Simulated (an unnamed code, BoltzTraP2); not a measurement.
# Sr2HN: band edges, effective masses and transport

Wanted: the gap, valleys, effective masses and constant-relaxation-time transport of Sr2HN.

Calculated with the unnamed code; DFT PBEsol, scalar-relativistic, plane waves, PAW.

This is a report of a sequence of runs, with most program output left out.

## Step 1: The starting structure

Symmetry: R-3m, No. 166, trigonal system. The conventional cell has a = 3.813 Å, b = 3.813 Å, c = 18.907 Å, α = 90.00°, β = 90.00°, γ = 120.00°. Nearest to Sr lie 3 N at 2.59 Å and 3 H at 2.84 Å. Nearest to H lie 6 Sr at 2.84 Å. Nearest to N lie 6 Sr at 2.59 Å. Farther neighbours and most contacts between anions are not listed.

## Step 2: A first look on a coarse mesh

A coarse mesh with broad smearing shows cheaply whether there is a gap and how far the cell is from rest. The later settings follow from it.

input.yaml reads:

```yaml
crystal:
  lattice:
    - [1.906749, 1.100862, 6.302261]
    - [-1.906749, 1.100862, 6.302261]
    - [0.0, -2.201724, 6.302261]
  atoms:
    - { symbol: Sr, position: [0.761256, 0.761256, 0.761256] }
    - { symbol: Sr, position: [0.238744, 0.238744, 0.238744] }
    - { symbol: H, position: [1.0, 0.0, 0.0] }
    - { symbol: "N", position: [0.5, 0.5, 0.5] }
kpoints:
  mp_grid: { grid: [6, 6, 6] }
hamiltonian:
  xc: pbesol
scf:
  occupations: { method: gaussian, width: 0.1 }
output:
  forces: true
  stress: true
  eigenvalues: true
```

Run with:

```console
> dft run input.yaml --threads 2 --pin off --max-ram 5120MiB --backend cpu --events-out ev --progress --plain --runs-dir out
```

The job ended after 1.2 s (2 threads of Arm Neoverse V2, shared host; peak memory 0.33 GiB).

Numbers from this step:

```
free energy                         : -7381.2777 eV
pressure                            : -1.770 GPa
energy per atom                     : -1845.3194 eV
volume per atom                     : 19.84 Å³
VBM k                               : 0, 0, -0.5
CBM k                               : 0, 0, -0.5
gap on the ground-state mesh        : 1.749 eV
direct gap on the ground-state mesh : 1.749 eV
```

Force by atom:

| atom | x (eV/Å) | y (eV/Å) | z (eV/Å) | size |
| --- | --- | --- | --- | --- |
| Sr1 | 0.000 | 0.000 | 0.129 | 0.129 |
| Sr2 | 0.000 | 0.000 | -0.129 | 0.129 |
| H3 | 0.000 | 0.000 | 0.000 | 0.000 |
| N4 | 0.000 | 0.000 | 0.000 | 0.000 |

The cell starts stretched (-1.8 GPa), and the mesh shows a gap of 1.75 eV.

## Step 3: Relaxing the structure

Gaps and masses hang on the geometry, which is therefore relaxed at this level first.

input.yaml, the sections that differ from step 2:

```yaml
kpoints:
  mp_grid: { grid: [9, 9, 9] }
scf:
  occupations: { method: gaussian, width: 0.02 }
output:
  forces: true
  stress: true
  eigenvalues: true
  write_density: true
  write_potential: true
  elf: true
  volumetric_format: npy
relax:
  adjacent_minimum: "off"
  f_tol: 0.005
  max_steps: 80
  cell: { stress_tol: 0.05 }
# crystal, hamiltonian: as in step 2
```

Wall time 27 s (2 threads); peak memory 0.41 GiB; 53 s of CPU time.

The steps of the relaxation:

| step | energy less that of the first step (eV) | largest force component (eV/Å) | pressure (GPa) | volume (Å³) |
| --- | --- | --- | --- | --- |
| 1 | 0.0000 | 0.1289 | -1.77 | 79.37 |
| 2 | 0.0169 | 0.6281 | 2.54 | 75.05 |
| 3 | -0.0146 | 0.1227 | -0.55 | 77.29 |
| 4 | -0.0163 | 0.0757 | 0.19 | 76.66 |
| 5 | -0.0167 | 0.0020 | -0.01 | 76.78 |
| 6* | -0.0147 | 0.0020 | -0.05 | 76.78 |
| 7 | -0.0148 | 0.0003 | 0.00 | 76.69 |
| 8* | -0.0147 | 0.0003 | 0.00 | 76.69 |

Relaxation steps marked * repeat the geometry before them on a plane-wave basis chosen anew for their cell, so energy and pressure can jump there. Relaxation step 2 was tried and not accepted.

The run keeps the 12 symmetry operations that it works with, so distortions that break them were not tested.

| conventional cell, symmetrised | before | after | change |
| --- | --- | --- | --- |
| a (Å) | 3.813 | 3.766 | -1.2 % |
| b (Å) | 3.813 | 3.766 | -1.2 % |
| c (Å) | 18.907 | 18.730 | -0.9 % |
| volume (Å³/atom) | 19.84 | 19.17 | -3.4 % |

The relaxed structure:

```
Sr H N
1.0
     1.88307    1.08719    6.24333
    -1.88307    1.08719    6.24333
     0.00000   -2.17438    6.24333
Sr H N
2 1 1
Direct
  0.76096 0.76096 0.76096
  0.23904 0.23904 0.23904
  0.00000 0.00000 0.00000
  0.50000 0.50000 0.50000
```

Numbers from this step:

```
free energy                         : -7381.2926 eV
pressure                            : 0.001684 GPa
energy per atom                     : -1845.3232 eV
volume per atom                     : 19.17 Å³
VBM k                               : 0.2222, 0.4444, -0.3333
CBM k                               : 0, 0, 0.4444
gap on the ground-state mesh        : 1.849 eV
direct gap on the ground-state mesh : 1.879 eV
```

ELF in the ac plane of the conventional cell at fractional y = 0.000, with atoms of Sr and H and N within 0.2 Å of it. It is the smooth field of the valence electrons, not physical close to the nuclei.

Ten even steps from '0' (0.03) to '9' (0.99), each cell a mean:
```
99863000014799
32100122210023
00000122210000
00012333332100
65421355421345
25773011015774
67751000003677
11001355420011
00001122210000
21000123210001
66421133211356
46764100025775
67763100024676
55311244310245
10000122100001
00001233321000
32101245320122
67762000014776
46762112114775
44212456531234
00011222221000
00000123210000
54210112110135
99974100025899
```
Columns run along a (3.8 Å), rows up along c (18.7 Å), edges of the conventional cell, whose origin can differ from the input's. Atoms in or near the plane, at fractional coordinates: Sr at (0.00, 0.76), Sr at (0.00, 0.24), H at (0.00, 0.00), N at (0.00, 0.50).

Electrostatic potential energy in the ac plane of the conventional cell at fractional y = 0.000, with atoms of Sr and H and N within 0.2 Å of it. With pseudopotentials it is smooth inside the atoms' cores, unlike the true potential.

Ten even steps from '0' (-76 eV) to '9' (11 eV), each cell a mean:
```
89999999999998
99999999999999
99999998999999
99999999999999
66899999999876
00278999998510
34689999999754
99999999999999
99999999999999
99999999999999
99999988999999
35899999999974
56899999999986
99999988899999
99999999999999
99999999999999
89999999999999
12589999998742
00379999998610
78899999999988
99999999999999
99999988899999
99999999999999
68999999999997
```
Columns run along a (3.8 Å; values clipped at the 3rd and 97th percentile), rows up along c (18.7 Å), edges of the conventional cell, whose origin can differ from the input's. Atoms in or near the plane, at fractional coordinates: Sr at (0.00, 0.76), Sr at (0.00, 0.24), H at (0.00, 0.00), N at (0.00, 0.50).

Valence density in the ac plane of the conventional cell at fractional y = 0.000, with atoms of Sr and H and N within 0.2 Å of it. It is the smooth field of the valence electrons, not physical close to the nuclei.

Ten even steps from '0' (0.0 e/Å³) to '9' (2.8 e/Å³), each cell a mean:
```
21000000000001
00000000000000
00000011000000
00000000000000
43200000000123
79731000001588
65310000000246
00000000000000
00000000000000
00000000000000
11000000000001
98410000001259
76310000000247
00000001000000
00000000000000
00000000000000
00000000000000
77520000001367
78620000001488
21100000000012
00000000000000
00000011000000
00000000000000
31000000000012
```
Columns run along a (3.8 Å), rows up along c (18.7 Å), edges of the conventional cell, whose origin can differ from the input's. Atoms in or near the plane, at fractional coordinates: Sr at (0.00, 0.76), Sr at (0.00, 0.24), H at (0.00, 0.00), N at (0.00, 0.50).

## Step 4: Tight relaxation

The runs that follow take small differences, which need a base closer to rest than an ordinary relaxation gives.

input.yaml reads:

```yaml
crystal:
  lattice:
    - [1.8830673143, 1.0871894208, 6.2433252622]
    - [-1.8830673143, 1.0871894208, 6.2433252622]
    - [0.0, -2.1743788416, 6.2433252622]
  atoms:
    - { symbol: Sr, position: [0.7609611594, 0.7609611594, 0.7609611594] }
    - { symbol: Sr, position: [0.2390388406, 0.2390388406, 0.2390388406] }
    - { symbol: H, position: [1.0, 0.0, 0.0] }
    - { symbol: "N", position: [0.5, 0.5, 0.5] }
kpoints:
  mp_grid: { grid: [9, 9, 9] }
hamiltonian:
  xc: pbesol
scf:
  occupations: { method: fixed }
output:
  forces: true
  stress: true
  eigenvalues: true
relax:
  adjacent_minimum: "off"
  f_tol: 0.001
  max_steps: 60
  cell: { stress_tol: 0.01 }
```

Wall time 6.4 s (2 threads); peak memory 0.39 GiB.

Little changed from the start: no atom moved by 0.005 Å and no cell edge by 0.1 %.

Numbers from this step:

| Quantity | Value |
| --- | --- |
| pressure | 0.001685 GPa |

## Step 5: Bands over the whole zone

A mesh of 18×18×18 points at fixed density shows where the extrema lie and feeds the interpolation.

input.yaml, the sections that differ from step 4:

```yaml
kpoints:
  mp_grid: { grid: [9, 9, 9] }
  band_path:
    path:
      - [[0.0, 0.0, 0.0], [0.5, 0.5, 0.5], [0.8131177, 0.1868823, 0.5]]
      - [[0.5, -0.1868823, 0.1868823], [0.5, 0.0, 0.0], [0.0, 0.0, 0.0], [0.34344115, -0.34344115, 0.0]]
      - [[0.65655885, 0.0, 0.34344115], [0.5, 0.0, 0.5], [0.0, 0.0, 0.0]]
    npoints: 8
scf:
  occupations: { method: gaussian, width: 0.01 }
  n_extra_bands: 10
output:
  eigenvalues: true
  boltztrap: { nscf_kmesh: [18, 18, 18] }
checkpoint:
  read: start.run
  write: ck
  compress: false
  write_wavefunctions: false
  write_every: 100000
# crystal, hamiltonian: as in step 4
# relax: removed
```

The job ended after 18 s (2 threads; peak memory 0.65 GiB; 35 s of CPU time).

The electronic bands at the labelled points (eV, zero at the Fermi level of the run; v1 is the highest filled band, c1 the lowest empty one):

| point | v4 | v3 | v2 | v1 | c1 | c2 | c3 | c4 |
| --- | --- | --- | --- | --- | --- | --- | --- | --- |
| Γ | -4.43 | -2.54 | -1.17 | -1.17 | 3.48 | 3.76 | 3.81 | 3.81 |
| halfway | -4.58 | -2.11 | -1.15 | -1.15 | 2.15 | 3.93 | 3.93 | 3.96 |
| T | -4.70 | -1.61 | -1.14 | -1.14 | 1.25 | 3.88 | 4.01 | 4.01 |
| halfway | -4.06 | -1.63 | -1.42 | -0.97 | 1.63 | 2.25 | 3.18 | 4.13 |
| H2 | -3.41 | -1.48 | -1.34 | -1.01 | 1.44 | 1.76 | 3.04 | 3.76 |
| jump to H0 | -3.41 | -1.48 | -1.34 | -1.01 | 1.44 | 1.76 | 3.04 | 3.76 |
| halfway | -3.41 | -1.67 | -1.18 | -1.04 | 1.11 | 2.24 | 2.63 | 4.77 |
| L | -3.55 | -1.83 | -1.02 | -0.95 | 0.83 | 1.93 | 3.75 | 4.69 |
| halfway | -4.16 | -1.84 | -1.23 | -1.03 | 2.11 | 2.27 | 3.75 | 4.26 |
| Γ | -4.43 | -2.54 | -1.17 | -1.17 | 3.48 | 3.76 | 3.81 | 3.81 |
| halfway | -4.04 | -1.58 | -1.30 | -1.03 | 1.97 | 2.06 | 3.11 | 4.39 |
| S0 | -3.39 | -1.48 | -1.33 | -1.03 | 1.39 | 1.84 | 2.98 | 3.83 |
| jump to S2 | -3.39 | -1.48 | -1.33 | -1.03 | 1.39 | 1.84 | 2.98 | 3.83 |
| halfway | -3.45 | -2.03 | -1.02 | -1.00 | 1.30 | 1.73 | 3.45 | 3.94 |
| F | -3.43 | -2.31 | -1.01 | -1.00 | 1.12 | 1.73 | 3.79 | 4.84 |
| halfway | -4.27 | -1.62 | -1.21 | -1.03 | 1.61 | 2.60 | 3.80 | 4.13 |
| Γ | -4.43 | -2.54 | -1.17 | -1.17 | 3.48 | 3.76 | 3.81 | 3.81 |

The path shows an indirect gap of 1.75 eV (valence top between T and H2, conduction bottom at L). The least direct gap is 1.78 eV.

## Step 6: Search between mesh points

An extremum need not lie on a mesh point. Small steps around each candidate give slope and curvature, and a Newton step moves towards the true extremum.

input.yaml, the sections that differ from step 5:

```yaml
kpoints:
  mp_grid: { grid: [9, 9, 9] }
output:
  eigenvalues: true
  eigenstates:
    kpoints:
      - [0.277777778, -0.5, -0.277777778]
      - [0.294056626, -0.516278848, -0.277777778]
      - [0.287176375, -0.490601403, -0.296574972]
      - [0.331750432, -0.446027345, -0.223805123]
      - [0.295934473, -0.504865072, -0.291069401]
      - [0.28264285, -0.518156695, -0.264486154]
      - [0.327453091, -0.473346454, -0.239613348]
      - [0.251124231, -0.549675314, -0.315942208]
      - [0.32258802, -0.455189758, -0.252904971]
      - [0.24625916, -0.531518618, -0.329233831]
      - [0.26149893, -0.483721152, -0.277777778]
      - [0.268379181, -0.509398597, -0.258980583]
      - [0.223805123, -0.553972655, -0.331750432]
      - [0.259621082, -0.495134928, -0.264486154]
      - [0.272912706, -0.481843305, -0.291069401]
      - [0.228102464, -0.526653546, -0.315942208]
      - [0.304431324, -0.450324686, -0.239613348]
      - [0.232967536, -0.544810242, -0.302650584]
      - [0.309296396, -0.468481382, -0.226321724]
# crystal, hamiltonian, scf, checkpoint: as in step 5
```

Elapsed: 3.7 s, on 2 threads; peak memory 0.38 GiB.

## Step 7: Locating the extrema

input.yaml, the sections that differ from step 6:

```yaml
output:
  eigenvalues: true
  eigenstates:
    kpoints:
      - [0.274782461, -0.5, -0.274782461]
      - [0.280208743, -0.505426283, -0.274782461]
      - [0.277915327, -0.496867134, -0.281048192]
      - [0.292773346, -0.482009115, -0.256791576]
      - [0.280834693, -0.501621691, -0.279213002]
      - [0.276404152, -0.506052232, -0.27035192]
      - [0.291340899, -0.491115485, -0.262060984]
      - [0.265897945, -0.516558438, -0.287503938]
      - [0.289719208, -0.485063253, -0.266491525]
      - [0.264276255, -0.510506206, -0.291934479]
      - [0.269356178, -0.494573717, -0.274782461]
      - [0.271649595, -0.503132866, -0.268516729]
      - [0.256791576, -0.517990885, -0.292773346]
      - [0.268730229, -0.498378309, -0.27035192]
      - [0.27316077, -0.493947768, -0.279213002]
      - [0.258224023, -0.508884515, -0.287503938]
      - [0.283666976, -0.483441562, -0.262060984]
      - [0.259845714, -0.514936747, -0.283073396]
      - [0.285288667, -0.489493794, -0.257630443]
# crystal, kpoints, hamiltonian, scf, checkpoint: as in step 6
```

Wall time 3.7 s (2 threads); peak memory 0.38 GiB.

## Step 8: Effective masses

Central differences along 13 directions give the curvature at each extremum. Two step lengths are used, which the caption names.

input.yaml, the sections that differ from step 7:

```yaml
output:
  eigenvalues: true
  eigenstates:
    kpoints:
      - [0.0, 0.0, -0.5]
      - [0.002397596, -0.002397596, -0.5]
      - [0.001384253, 0.001384253, -0.502768505]
      - [0.007949249, 0.007949249, -0.492050751]
      - [0.002674171, -0.000716542, -0.501957629]
      - [0.000716542, -0.002674171, -0.498042371]
      - [0.007316324, 0.003925611, -0.494379032]
      - [-0.003925611, -0.007316324, -0.505620968]
      [... 204 more points cut here ...]
# crystal, kpoints, hamiltonian, scf, checkpoint: as in step 7
```

Elapsed: 8.5 s, on 2 threads; peak memory 0.41 GiB; 17 s of CPU time.

Numbers from this step:

```
gap                             : 1.751 eV
least direct gap at the extrema : 1.781 eV
```

Principal masses from central differences at 0.008 and 0.03 1/Å; none where several bands meet, where no mass tensor could be fitted or where the gap at the point is too small for a parabola. Band extrema:

| band | point | k1 | k2 | k3 | valleys in the zone | degeneracy | E - E_VBM (eV) | direct gap there (eV) | m1 (m_e) | m2 (m_e) | m3 (m_e) | DOS mass of one valley (m_e) | conductivity mass (m_e) | non-parabolicity (1/eV) |
| --- | --- | --- | --- | --- | --- | --- | --- | --- | --- | --- | --- | --- | --- | --- |
| conduction | L | 0 | 0 | -0.5 | 3 | 1 | 1.751 | 1.781 | 0.401 | 0.757 | 1 | 0.673 | 0.624 | - |
| conduction | T | -0.5 | -0.5 | -0.5 | 1 | 1 | 2.175 | 2.391 | 0.213 | 0.383 | 0.384 | 0.315 | 0.303 | - |
| valence | (0.27,0.5,0.73) | 0.2748 | -0.5 | -0.2748 | 6 | 1 | 0 | 2.381 | 3.36 | 3.74 | 4.53 | 3.85 | 3.82 | - |
| valence | L | 0 | 0 | -0.5 | 3 | 1 | -0.0302 | 1.781 | 1.24 | 7.13 | 19.1 | 5.53 | 3 | - |

Cartesian directions of the cell. Directional masses, by row:

| band | point | branch from the edge | offset from the edge (eV) | m along 100 (m_e) | m along 010 (m_e) | m along 001 (m_e) | m along 110 (m_e) | m along 101 (m_e) | m along 011 (m_e) | m along 111 (m_e) |
| --- | --- | --- | --- | --- | --- | --- | --- | --- | --- | --- |
| conduction | L | 1 | 0 | 1.01 | 0.423 | 0.69 | 0.595 | 0.817 | 0.44 | 0.541 |
| conduction | T | 1 | 0 | 0.384 | 0.383 | 0.213 | 0.383 | 0.274 | 0.274 | 0.303 |
| valence | (0.27,0.5,0.73) | 1 | 0 | 3.67 | 3.45 | 4.55 | 3.37 | 4 | 3.89 | 3.7 |
| valence | L | 1 | 0 | 1.22 | 14.1 | 7.57 | 2.36 | 2.13 | 7.7 | 2.9 |
| valence | L | 2 | 0.0652 | 16.9 | 0.893 | - | 1.66 | - | 1.88 | 2.63 |

The refined gap is 1.751 eV, 98 meV under the value on the ground-state mesh, which misses an extremum.

[end of part 1 of 2]

[Launcher and loader lines and one remark on files are left out of these logs.]

[Logs are printed without paths, hosts, clocks, repeated set-up lines and the standing remarks that a program may print on its own settings, such as how far it seeks lower states.]

[Hosts, paths, dates, database ids (printed as entryN), source tags and the programs' standing remarks are cut or masked in the printed files.]
